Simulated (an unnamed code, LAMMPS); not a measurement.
# 47In2O3-53ZnO (mol %) with crystalline order left by the classical run (65 atoms): from LDA to hybrid functionals

Wanted: a ladder of functionals for 47In2O3-53ZnO (mol %) with crystalline order left by the classical run (65 atoms) at one geometry.

Calculated with the unnamed code; Kohn-Sham DFT, PBE, PAW (set soft_2), plane waves.

### Step 1. Starting point

The cell holds 65 atoms: 18 In, 10 Zn and 37 O. Its edges and angles: a = 9.441 Å, b = 9.441 Å, c = 9.441 Å, α = 90.0°, β = 90.0°, γ = 90.0°. 65 atoms (18 Sc, 10 Zn, 37 O) placed at random at 4.13 g/cm³, melted at 5000 K for 10 ps at fixed volume with the Morse and Coulomb pair potential with partial charges (Pedone, Malavasi, Menziani, Cormack and Segre, J. Phys. Chem. B 110, 11780 (2006)). Quenched from 5000 K to 300 K at 300 K/ps and fixed volume, held 10 ps at zero pressure, then minimised at fixed cell. Then Sc was replaced by In and the cell scaled by 1.027 (the potential has no terms for the new elements, so the cell is a start for a DFT relaxation).

What the set-up can't give: The quench rate of 300 K/ps far exceeds what a furnace or splat quench reaches, so expect more defects and frozen-in strain than in a real sample. The network of bonds at the start is that of the classical potential that made the cell, and needn't be the one that DFT or experiment would give. Sampling is at Γ alone, for a cell whose shortest periodic width is 9 Å.

### Step 2. The classical run that made the cell

A classical potential makes the cell, at a small fraction of what the same run would cost in DFT.

This step: classical MD, Morse and Coulomb pair potential with partial charges (Pedone, Malavasi, Menziani, Cormack and Segre, J. Phys. Chem. B 110, 11780 (2006)) (LAMMPS 22 Jul 2025 - Update 4).

Contents of in.lmp:

```
# melt-quench of Sc18Zn10O37
units metal
atom_style charge
boundary p p p
region box block 0 9.3798 0 9.3798 0 9.3798
create_box 3 box
mass 1 44.9559   # Sc
mass 2 65.3800   # Zn
mass 3 15.9990   # O
create_atoms 1 random 18 57950 NULL overlap 1.5 maxtry 2000
create_atoms 2 random 10 57957 NULL overlap 1.5 maxtry 2000
create_atoms 3 random 37 57964 NULL overlap 1.5 maxtry 2000
pair_style hybrid/overlay pedone 5.5 coul/long 8.0
pair_coeff * * coul/long
pair_coeff 1 3 pedone 0.000333 3.144445 3.200000 2.6   # Sc-O
pair_coeff 2 3 pedone 0.001221 3.150679 2.851850 1   # Zn-O
pair_coeff 3 3 pedone 0.042395 1.379316 3.618701 22   # O-O
set type 1 charge 1.8
set type 2 charge 1.2
set type 3 charge -1.2
kspace_style pppm 1.0e-4
neigh_modify delay 0 every 1 check yes
thermo_style custom step time temp pe press density
thermo_modify norm yes
timestep 0.002
thermo 100
min_style cg
minimize 1e-4 1e-4 200 2000
reset_timestep 0
velocity all create 5000 57951 mom yes dist gaussian
fix lim all nve/limit 0.05
fix lan all langevin 5000 5000 0.2 57952 zero yes
thermo 500
run 1000 post no
# [... 10 lines left out ...]
thermo 1666
fix md all npt temp 300 300 0.2 iso 0 0 2
run 5000 post no
unfix md
thermo 100
min_style cg
minimize 0 1e-3 2000 20000
write_dump all custom glass.dump id type xs ys zs modify sort id
```

Run with:

```
$ lmp -in in.lmp -log none -nocite
```

Numbers of over 12 decimals in the logs are rounded to 6 here.

Log:

```text
LAMMPS (22 Jul 2025 - Update 4)
Created orthogonal box = (0 0 0) to (9.3798 9.3798 9.3798)
Created 18 atoms
Created 10 atoms
Created 37 atoms
PPPM initialization ...
  G vector (1/distance) = 0.37947438
  grid = 10 10 10
  estimated relative force accuracy = 5.4087089e-05
   Step          Time           Temp          PotEng         Press         Density
         0   0              0             -0.044496654    1081305.7      4.1349822
        77   0.154          0             -10.212038      7750.7254      4.1349822
Minimization stats:
  Stopping criterion = energy tolerance
[... 37 lines left out ...]
     18326   36.652         305.21448     -10.31084       9366.6756      4.4212893
     18833   37.666         284.75293     -10.307573     -12645.533      4.3918376
   Step          Time           Temp          PotEng         Press         Density
     18833   37.666         284.75293     -10.307697     -12749.278      4.3918376
     18850   37.7           284.75293     -10.346627     -14240.94       4.3918376
Minimization stats:
  Stopping criterion = linesearch alpha is zero
  Energy initial, next-to-last, final =
     -10.3076965125305  -10.3466274663794  -10.3466274663794
  Force two-norm initial, final = 8.4089467 0.59985778
  Iterations, force evaluations = 17 69
```

### Step 3. Plane-wave single point

The first run fixes the reference, at a cutoff of 420 eV.

Contents of input.yaml:

```yaml
crystal:
  lattice:
    - [9.44147, 0.0, 0.0]
    - [0.0, 9.44147, 0.0]
    - [0.0, 0.0, 9.44147]
  atoms:
    - { symbol: In, position: [0.25731, 0.69514, 0.19767] }
    - { symbol: In, position: [0.43741, 0.20591, 0.42237] }
    - { symbol: In, position: [0.59758, 0.69237, 0.21599] }
    - { symbol: In, position: [0.92576, 0.02496, 0.22294] }
    - { symbol: In, position: [0.60454, 0.35834, 0.72228] }
    - { symbol: In, position: [0.37291, 0.86519, 0.49955] }
    - { symbol: In, position: [0.09379, 0.52257, 0.46431] }
    - { symbol: In, position: [0.07831, 0.57865, 0.89532] }
    - { symbol: In, position: [0.26137, 0.35265, 0.71365] }
    - { symbol: In, position: [0.78484, 0.21047, 0.47574] }
    - { symbol: In, position: [0.26102, 0.02676, 0.18445] }
    - { symbol: In, position: [0.73768, 0.65915, 0.57321] }
    - { symbol: In, position: [0.45706, 0.6622, 0.85992] }
    - { symbol: In, position: [0.96279, 0.86736, 0.59842] }
    - { symbol: In, position: [0.07283, 0.19724, 0.94682] }
    - { symbol: In, position: [0.22167, 0.88652, 0.82458] }
    - { symbol: In, position: [0.81927, 0.8311, 0.92831] }
    - { symbol: In, position: [0.58846, 0.00977, 0.72034] }
    - { symbol: Zn, position: [0.92553, 0.38843, 0.21131] }
    - { symbol: Zn, position: [0.76726, 0.18944, 0.9284] }
    - { symbol: Zn, position: [0.60872, 0.00537, 0.16828] }
    - { symbol: Zn, position: [0.42315, 0.53138, 0.47983] }
    - { symbol: Zn, position: [0.76192, 0.51111, 0.97568] }
    - { symbol: Zn, position: [0.58787, 0.36215, 0.17291] }
    - { symbol: Zn, position: [0.92838, 0.70189, 0.23535] }
    - { symbol: Zn, position: [0.12069, 0.11329, 0.52839] }
    - { symbol: Zn, position: [0.44172, 0.18292, 0.9563] }
    - { symbol: Zn, position: [0.25589, 0.37658, 0.16154] }
    - { symbol: O, position: [0.28016, 0.05568, 0.39984] }
    - { symbol: O, position: [0.26829, 0.67617, 0.42731] }
    - { symbol: O, position: [0.56562, 0.69072, 0.44431] }
    - { symbol: O, position: [0.42376, 0.53112, 0.19465] }
    - { symbol: O, position: [0.93988, 0.36141, 0.43004] }
    - { symbol: O, position: [0.09887, 0.86499, 0.20599] }
    - { symbol: O, position: [0.42654, 0.86131, 0.20333] }
    - { symbol: O, position: [0.22038, 0.3808, 0.94357] }
    - { symbol: O, position: [0.7414, 0.18168, 0.7034] }
    - { symbol: O, position: [0.26287, 0.70251, 0.96114] }
    - { symbol: O, position: [0.43488, 0.50796, 0.70628] }
    - { symbol: O, position: [0.90754, 0.34548, 0.98805] }
    - { symbol: O, position: [0.74139, 0.52996, 0.74821] }
    - { symbol: O, position: [0.0946, 0.18696, 0.17739] }
    - { symbol: O, position: [0.10636, 0.52473, 0.22933] }
    - { symbol: O, position: [0.76493, 0.85726, 0.21098] }
    - { symbol: O, position: [0.42493, 0.2095, 0.1886] }
    - { symbol: O, position: [0.92663, 0.69115, 0.46285] }
    - { symbol: O, position: [0.54831, 0.02583, 0.49898] }
    - { symbol: O, position: [0.01652, 0.79771, 0.80736] }
    - { symbol: O, position: [0.73926, 0.16864, 0.24747] }
    - { symbol: O, position: [0.93134, 0.03725, 0.45442] }
    - { symbol: O, position: [0.9104, 0.03463, 0.98802] }
    - { symbol: O, position: [0.62668, 0.70333, 0.98556] }
    - { symbol: O, position: [0.25946, 0.05281, 0.96405] }
    - { symbol: O, position: [0.60683, 0.03612, 0.9498] }
    - { symbol: O, position: [0.28349, 0.36044, 0.48052] }
    - { symbol: O, position: [0.10603, 0.19236, 0.72512] }
    - { symbol: O, position: [0.43686, 0.20259, 0.73535] }
    - { symbol: O, position: [0.1155, 0.52093, 0.68682] }
    - { symbol: O, position: [0.9188, 0.6541, 0.02527] }
    - { symbol: O, position: [0.43049, 0.8441, 0.7332] }
    - { symbol: O, position: [0.59982, 0.34558, 0.95436] }
    - { symbol: O, position: [0.59676, 0.34611, 0.49003] }
    - { symbol: O, position: [0.17781, 0.91489, 0.61081] }
    - { symbol: O, position: [0.75386, 0.85003, 0.69771] }
    - { symbol: O, position: [0.73662, 0.51085, 0.21061] }
kpoints:
  mp_grid: { grid: [1, 1, 1] }
hamiltonian:
  xc: pbe
scf:
  occupations: { method: gaussian, width: 0.05 }
output:
  forces: true
  stress: true
  populations: true
  dos:
    method: { smearing: { sigma: 0.08 } }
    de: 0.1
    projected: { site_lists: { In: [In], O: [O], Zn: [Zn] } }
  eigenvalues: true
  write_density: true
  write_potential: true
  volumetric_format: npy
```

Run with:

```
$ dft run input.yaml --threads 4 --pin off --max-ram 8192MiB --backend cpu --events-out ev --progress --plain --runs-dir out
```

Log:

```text
Engine: dft, x86_64-unknown-linux-gnu
Pseudopotentials: kind: paw
Pseudopotential: In, paw, valence charge 13, recommended cutoff 420 eV (normal), In.paw
Pseudopotential: Zn, paw, valence charge 12, recommended cutoff 420 eV (normal), Zn.paw
Pseudopotential: O, paw, valence charge 6, recommended cutoff 420 eV (normal), O.paw
Functional definition: PBE
  parameter kappa = 0.804
  parameter beta = 0.066725
  exchange = pbe_x(kappa = kappa, mu = beta*pi^2/3)
  correlation = pbe_c(beta = beta)
Crystal: 65 atoms, lattice volume = 841.625 Å³
Basis set: ecut = 420 eV, 16375 PW (Γ), exchange–correlation on 128×128×128 points (8 copies of the dense FFT grid, shifted against one another)
Bands: 353, of which v1, the nominal top of the filled ones, is band 288 counted from 1 (287 counted from 0)
Symmetry: 1 space group operations
Space group: P1 (ITA 1), of the structure as read, at distance tolerance 9.4e-5 Å
k-points: 1
Non-local potential: In, projectors of the file, l = 0: 2, l = 1: 2, l = 2: 2, l = 3: 2
Non-local potential: Zn, projectors of the file, l = 0: 2, l = 1: 2, l = 2: 3, l = 3: 1
Non-local potential: O, projectors of the file, l = 0: 2, l = 1: 2, l = 2: 1
PAW form: soft (Blöchl's): semilocal exchange-correlation on the pseudo side does not see the compensation charge
PAW one-centre angular grid: In, 590 points (default); XC on 64 Gauss nodes
PAW one-centre angular grid: Zn, 590 points (default); XC on 64 Gauss nodes
PAW one-centre angular grid: O, 110 points (default); XC on 64 Gauss nodes
Initial density: superposition of atomic densities (neutral atoms: chi_scale 0, normalization atom), corrected by the library's trained network
Initial wavefunctions: pseudopotential atomic-orbital guess
Functional: x = pbe(κ = 0.804, μ = 0.219515), c = pbe(β = 0.066725)
SCF iter   1: F=—  HF=-154940.219258 eV  |F-HF|=—  |Δ(HF+E_count)|=         —  Δρ=3.52e-3  dr2=1.13e-1  ethr=1.77e-3  ⟨swp⟩=6.0  Hψ=1504  notcnv=0  defer=12
preconditioner: auto → Resta (q_TF=auto, 2.561 Å⁻¹)  ε∞=5.3  [insulator: Δε(μ)=0.336 eV  Ē_g=14.736 eV  σ=0.050 eV  W_gap=1.00  n_scr=250 (ndim 8)  ℏωp=30.7 eV  f_vac=0.046  D(μ)=0.00/eV (n_scr^D=0)  ε∞_Penn≈5.3]
SCF iter   2: F=—  HF=-154940.202372 eV  |F-HF|=—  |Δ(HF+E_count)|=   1.69e-2  Δρ=1.80e-3  dr2=1.84e-2  ethr=1.97e-5  ⟨swp⟩=2.0  Hψ=668  notcnv=0  defer=47
SCF iter   3: F=—  HF=-154940.201000 eV  |F-HF|=—  |Δ(HF+E_count)|=   1.37e-3  Δρ=7.83e-4  dr2=6.92e-3  ethr=3.19e-6  ⟨swp⟩=2.0  Hψ=556  notcnv=0  defer=47
SCF iter   4: F=—  HF=-154940.200550 eV  |F-HF|=—  |Δ(HF+E_count)|=   4.51e-4  Δρ=3.23e-4  dr2=8.73e-4  ethr=1.20e-6  ⟨swp⟩=2.0  Hψ=422  notcnv=0  defer=47
SCF iter   5: F=—  HF=-154940.200459 eV  |F-HF|=—  |Δ(HF+E_count)|=   9.08e-5  Δρ=1.29e-4  dr2=1.49e-4  ethr=1.52e-7  ⟨swp⟩=2.0  Hψ=574  notcnv=0  defer=47
SCF iter   6: F=—  HF=-154940.200494 eV  |F-HF|=—  |Δ(HF+E_count)|=   3.50e-5  Δρ=7.10e-5  dr2=4.31e-5  ethr=2.59e-8  ⟨swp⟩=2.0  Hψ=577  notcnv=0  defer=47
SCF iter   7: F=—  HF=-154940.201706 eV  |F-HF|=—  |Δ(HF+E_count)|=   1.21e-3  Δρ=2.32e-5  dr2=5.26e-6  ethr=7.48e-9  ⟨swp⟩=2.0  Hψ=583  notcnv=0  defer=47
SCF iter   8: F=—  HF=-154940.201708 eV  |F-HF|=—  |Δ(HF+E_count)|=   2.23e-6  Δρ=1.10e-5  dr2=1.15e-6  ethr=9.13e-10  ⟨swp⟩=2.0  Hψ=569  notcnv=0  defer=47
SCF iter   9: F=—  HF=-154940.201708 eV  |F-HF|=—  |Δ(HF+E_count)|=   4.00e-7  Δρ=6.91e-6  dr2=4.15e-7  ethr=2.01e-10  ⟨swp⟩=2.0  Hψ=579  notcnv=0  defer=47
SCF iter  10: F=-154940.201708 eV  HF=-154940.201708 eV  |F-HF|=2.68e-8  |Δ(HF+E_count)|=   5.95e-8  Δρ=1.76e-6  dr2=3.82e-8  ethr=1.74e-11  ⟨swp⟩=14.0  Hψ=3003  notcnv=0
SCF 1 converged in 10 iterations: F = -154940.201708 eV  dr2 = 3.82e-8
  greatest PAW one-centre occupation: 0.993 electrons in one spin orbital (limit 2), on the Zn atom at site 19 (counted from 0), in its partial waves of l = 2
SCF converged after 10 iterations
Free energy (F): -154940.201708 eV
Harris-Foulkes:  -154940.201708 eV  (|F-HF|=2.68e-8)
Internal energy: -154940.201705 eV  (E = F + TS)
E sigma→0 (E₀):  -154940.201707 eV
Entropy (-TS):   -0.000003 eV (-0.000 meV/atom)
Fermi energy:    8.428876 eV
--- Per-component energies (eV) ---
  E_band       = 165.726112
  E_kinetic    = 12181.250966
  E_local      = -49036.201650  (includes V_loc(G=0)·N_el)
  E_nonlocal   = 14666.366685
  E_hartree    = 19546.223618
  E_xc         = -7928.360502
  E_vxc        = -5735.409445  (∫ρ·V_xc dr)
  E_paw        = -99076.042050  (= ΣΔE_a)
  E_vpaw       = -11002.811571  (= ΣTr[D̂ρ^β])
  E_aug_tail   = 0.085981  (compensation charges beyond the density's cutoff)
  E_ewald      = -45293.524753
  E_smearing   = -0.000003  (= −TS)
  E_closure    = 0.000000  (closes the sum)
  Σ components = -154940.201708   (vs F -154940.201708, Δ=0.00e0)
--- Forces (eV/Å), atoms counted from 1 ---
  atom   1  In     0.39909778     0.07606841     0.02119479
  atom   2  In     0.45423148     0.11673135     0.55145928
  atom   3  In    -0.26725523    -0.30813014     0.11461475
  atom   4  In     0.07897735     0.44306299    -0.36550347
  atom   5  In    -0.16759145     0.19493606    -0.15809345
  atom   6  In     0.49479227    -0.09205825    -0.41568644
  atom   7  In    -0.06701222    -0.55509208     0.65962121
  atom   8  In     0.09234153    -0.70888641    -0.50854472
  atom   9  In     0.00635235    -0.34819454     0.20133046
  atom  10  In    -0.31074990     0.37981574     0.08781368
  atom  11  In    -0.09656468    -0.06967300    -0.09034066
  atom  12  In    -0.93509919    -1.10339587     0.38828384
  atom  13  In     0.58017639    -0.76034220    -0.12975801
  atom  14  In     0.36415492     0.10548008     0.24774260
[...]
atom  64  O      0.21459704     0.05834364     0.18241850
  atom  65  O      0.17003504    -0.37496449    -0.36636404
  max |Σ_I F_I| component: 4.19e-5 eV/Å
--- Stress (GPa, compression-positive) ---
        3.527035       0.222245       0.347182
        0.222245       2.323872      -0.489893
        0.347181      -0.489893      -0.776944
  P = ⅓ Tr σ = 1.6913 GPa (16.913 kbar)
--- Band table (eV) ---
  k-point 0: bands = ["-9.9920", "-9.8253", "-9.8094", "-9.6815", [... 337 levels ...], "17.1673", "17.2184", "17.2999", "17.4141", "17.5437", "17.5667", "17.6191", "17.6746", "17.8168", "17.8643", "17.9477", "17.9764"]
--- Löwdin populations: 65 sites ---
  site symbol       q [e]
     0     In     11.9222
     1     In     11.9719
     2     In     11.9680
[...]
64      O      7.0466
  spilling = 0.004880 (of n_electrons = 576.000000)
```

Run time: 8.4 s. Hardware: 4 threads of Intel Xeon Platinum 8488C (Sapphire Rapids), shared host; peak memory 1.2 GiB; 30 s of CPU time.

Numbers from this run:

| Quantity | Value |
| --- | --- |
| free energy | -154940.2017 eV |
| free energy per atom | -2383.6954 eV/atom |
| SCF cycles | 10 |
| pressure | 1.691 GPa |
| r.m.s. force component | 0.3512 eV/Å |
| longest force | 1.498 eV/Å |
| Fermi energy | 8.429 eV |
| gap (highest filled to lowest empty level) | 0.3136 eV |
| spilling of the projection | 0.00488 |

The r.m.s. force component of 0.35 eV/Å and the pressure of 1.7 GPa set the scale for the differences below.

(Part 1 of 3 ends here.)

[Logs are printed without paths, hosts, clocks, repeated set-up lines and the standing remarks that a program may print on its own settings, such as how far it seeks lower states.]

[Hosts, paths, dates, database ids (printed as entryN), source tags and the programs' standing remarks are cut or masked in the printed files.]
